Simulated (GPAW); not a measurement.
# Quasiparticle gap of SiC (P6_3mc) in GPAW, part 2 of 2

Aim: the G0W0 gap of SiC (P6_3mc) on PBE, step by step.

GPAW 26.7.0; PBE and many-body steps on it, plane waves. Known limits of the many-body steps: not at the basis limit; coarse k mesh.

So far. Step 3 (Bands along the symmetry lines): The gap is 2.219 eV, −0.114 eV from the run before at this level. Step 4 (Empty states on the mesh, 3×3×2 mesh, 287 bands): On this mesh the gap is 3.003 eV. The earlier step found 2.333 eV, so this mesh misses an edge.

**5. Screening and self-energy, 3×3×2 mesh, 129 bands, screening to 78 eV**

Now the one-shot GW correction: screening in the RPA, then the self-energy of the levels asked for.

This step: G0W0 on PBE, plane waves, PAW.

File run.py:

```python
import json
import numpy as np
from gpaw.mpi import world
from gpaw.response.g0w0 import G0W0

gw = G0W0('full.gpw',
    filename='gw',
    kpts=[0, 2],
    bands=(14, 18),
    ecut=78,
    nbands=129,
    integrate_gamma='WS',
    ppa=True)
gw.calculate()
res = {mode: {k: v for k, v in r.items() if k != 'sigma_eskwn'}
       for mode, r in gw.all_results.items()}

if world.rank == 0:
    with open('result.json', 'w') as f:
        json.dump(res, f, default=lambda x: x.tolist())
```

Launch:

```console
> mpirun -n 4 gpaw python run.py
```

Numbers of over 12 decimals in the logs are rounded to 6 here.

The program printed:

```text
Using integrator: PointIntegrator
FrequencyGridDescriptor(from 0.000+0.000j to 0.000+27.211j eV, 2 points)
Nonperiodic BCs:  [False False False]
Using integrator: PointIntegrator
FrequencyGridDescriptor(from 0.000+0.000j to 0.000+27.211j eV, 2 points)
Nonperiodic BCs:  [False False False]
  ___  _ _ _
 |   || | | |
 | | || | | |
 |__ ||_____|
 |___|

BZ k-points: Symmetries present (total): 6

  [... matrices ...]
18 k-points: 3 x 3 x 2 Monkhorst-Pack grid + [0.000000,0.000000,1/4]
6 k-points in the irreducible part of the Brillouin zone
       k-points in crystal coordinates                weights
   0:     0.00000000    0.00000000    0.00000000          1/18
   1:     0.00000000    0.00000000    0.50000000          1/18
   2:     0.33333333    0.00000000    0.00000000          6/18
   3:     0.33333333    0.00000000    0.50000000          6/18
   4:     0.33333333    0.33333333    0.00000000          2/18
   5:     0.33333333    0.33333333    0.50000000          2/18

Distributing spins, k-points and bands (1 x 2 x 4) over 4 processes
Number of blocks: 1

Quasi particle states:
k-points (IBZ indices): [0, 2]
Band range: (14, 18)
  [... matrices ...]
Computational parameters:
Plane wave cut-off: 78 eV
Number of bands: 129
Coulomb cutoff: None
Broadening: 0.1 eV

fxc modes: GW
Kernel: RPA
Using Godby-Needs plasmon-pole approximation:
  Fitting energy: i*E0, E0 = 1.000 Hartree
Summing all q:

Calculating screened Coulomb potential
No Coulomb truncation
FrequencyGridDescriptor(from 0.000+0.000j to 0.000+27.211j eV, 2 points)
Removing empty qpoint cache files...

Calculating chi0 body with:
    Ground state adapter containing:
    Number of spins: 1
    Number of kpoints: 18
    Number of irreducible kpoints: 6
    Number of completely occupied states: 16
    Number of partially occupied states: 16
    Occupied states memory: 4.74609375 M / cpu

    Linear response parametrization:
    q_c: [0.0, 0.0, 0.0]
    Number of frequency points: 2
    Planewave cutoff: 78.0
    Number of bands: 129
    Number of planewaves: 135
    Broadening (eta): 1e-06
    comm.size: 4
    kncomm.size: 4
    blockcomm.size: 1

    Memory estimate of potentially large arrays:
        chi0_wGG: 0.556183 M / cpu
Integrating chi0 body.

Symmetries of q_c:
    Direct symmetries (Uq -> q): 6
    Indirect symmetries (TUq -> q): 6
In total 12 allowed symmetries.

  [... matrices ...]
6 groups of equivalent kpoints. 66.666667% reduction.

Integral kind: response function
Integrating chi0 head and wings.

Symmetries of q_c:
    Direct symmetries (Uq -> q): 6
    Indirect symmetries (TUq -> q): 6
In total 12 allowed symmetries.

  [... matrices ...]
6 groups of equivalent kpoints. 66.666667% reduction.

Integral kind: response function wings

Calculating chi0 body with:
    Ground state adapter containing:
    Number of spins: 1
    Number of kpoints: 18
    Number of irreducible kpoints: 6
    Number of completely occupied states: 16
    Number of partially occupied states: 16
    Occupied states memory: 4.74609375 M / cpu

[... the further q-points ...]

Results:
f:      Occupation numbers
eps:     KS-eigenvalues [eV]
vxc:     KS vxc [eV]
exx:     Exact exchange [eV]
sigma:   Self-energies [eV]
dsigma:  Self-energy derivatives
Z:       Renormalization factors
qp:      QP-energies [eV]

k-point 0 (0): (0.000, 0.000, 0.000)                GW
band       f     eps     vxc     exx   sigma  dsigma       Z      qp
                                                                   GW
  14   1.000   8.354 -15.781 -18.689   2.735  -0.248   0.802   8.215
  15   1.000   8.354 -15.780 -18.689   2.735  -0.248   0.802   8.215
  16   0.000  13.470 -14.475  -8.809  -4.563  -0.231   0.812  14.366
  17   0.000  14.053 -14.449  -8.646  -4.667  -0.233   0.811  14.974

k-point 1 (2): (0.333, 0.000, 0.000)                GW
band       f     eps     vxc     exx   sigma  dsigma       Z      qp
                                                                   GW
  14   1.000   6.982 -15.170 -18.000   2.544  -0.247   0.802   6.753
  15   1.000   7.509 -15.696 -18.854   2.863  -0.251   0.800   7.273
  16   0.000  11.357 -12.144  -7.271  -4.128  -0.215   0.823  11.970
  17   0.000  11.594 -11.857  -7.022  -4.107  -0.216   0.822  12.193
```

Wall time 21 s (4 MPI ranks of Arm Neoverse V1, shared host); peak memory 1.2 GiB.

Numbers from this step:

```
G0W0 gap on the points computed              : 3.755 eV
least direct G0W0 gap on the computed points : 4.697 eV
Z at the valence top                         : 0.8016
Z at the conduction bottom                   : 0.8230
starting gap on the mesh                     : 3.003 eV
k of the valence top                         : 0, 0, 0
k of the conduction bottom                   : 0.3333, 0, 0
```

The gap on the mesh goes from 3.00 eV to 3.76 eV, a correction of +0.75 eV. The start differs from the 2.33 eV found before because the two sample other k points.

Limits: finite bands, cutoff and mesh; coarse k mesh. v1 is the top filled band, c1 the lowest empty one. The levels before and after the correction (eV, zero at the valence-band top of each column):

```csv
,conduction bottom,valence top
Kohn-Sham,3.00,0.00
G0W0,3.76,0.00
```

```csv
,level,energy (eV)
Kohn-Sham,Γ v2-v1,0.000
Kohn-Sham,Γ c1,5.116
Kohn-Sham,Γ c2,5.699
Kohn-Sham,(0.333 0 0) v2,-1.373
Kohn-Sham,(0.333 0 0) v1,-0.845
Kohn-Sham,(0.333 0 0) c1,3.003
Kohn-Sham,(0.333 0 0) c2,3.240
G0W0,Γ v2-v1,0.000
G0W0,Γ c1,6.152
G0W0,Γ c2,6.760
G0W0,(0.333 0 0) v2,-1.462
G0W0,(0.333 0 0) v1,-0.941
G0W0,(0.333 0 0) c1,3.755
G0W0,(0.333 0 0) c2,3.979
```

**6. Where the time went**

Times are wall times on 4 MPI ranks of Arm Neoverse V1, shared host, good to a factor of about two.

```csv
step,time,share,memory (GiB)
ground state,28 s,18 %,0.79
bands along the symmetry lines,52 s,34 %,0.91
empty states on the mesh,50 s,33 %,2.6
screening and self-energy,21 s,14 %,1.2
```

**7. Results**

```json
{
 "PBE gap": "2.22 eV, indirect",
 "G0W0 gap on the mesh": "3.76 eV",
 "G0W0 gap over the zone (rigid shift)": "2.97 eV",
 "GW settings": "3×3×2 mesh, 129 bands, screening to 78 eV, Godby-Needs plasmon pole",
 "known limits": "not at the basis limit; coarse k mesh"
}
```

**Reading.** G0W0 moves the gap on the mesh from 3.00 eV to 3.76 eV (+0.75 eV), with Z of 0.80 and 0.82 at the edges. The mesh misses the band edges by 0.78 eV in all; a rigid shift gives 2.97 eV for the zone. Only 2 of the mesh's irreducible points were corrected, so a valley elsewhere could overtake. Against experiment, by G0W0@PBE: the gap of 2.97 eV lies −0.29 eV from the measured 3.26 eV (kind not stated, quoted 2020); the gap of 2.97 eV lies −0.23 eV from the measured 3.2 eV (kind not stated, quoted 2020); the gap of 2.97 eV lies −0.31 eV from the measured 3.285 eV (kind not stated, quoted 2018). The calculation has static nuclei and no excitons; a measured gap holds zero-point and thermal motion, which mostly lowers it. Bands and cutoff are finite, so the gap is not at the basis limit. The miss can reach some tenths of an eV and take either sign; the mesh is an error of its own. These stock PAW sets were not made for GW. In the G0W0 run levels were corrected at 2 k points alone, so a gap called «on the mesh» is the least over those, and an edge elsewhere would be missed. A denser mesh or path gives a starting gap of 2.22 eV: the GW mesh misses a band edge, so its gaps are not the fundamental one. The 3×3×2 mesh is coarse for this cell, which bears on the long-range parts of exchange and screening.

[Paths, hosts, dates, memory and timing lines, banners, echoed tables and standing remarks are left out of the program output.]

[Logs are printed without paths, hosts, clocks, repeated set-up lines and the standing remarks that a program may print on its own settings, such as how far it seeks lower states.]

[Runs of the session that timed out or met a known fault of the program may be left out.]

[Hosts, paths, dates, database ids (printed as entryN), source tags and the programs' standing remarks are cut or masked in the printed files.]
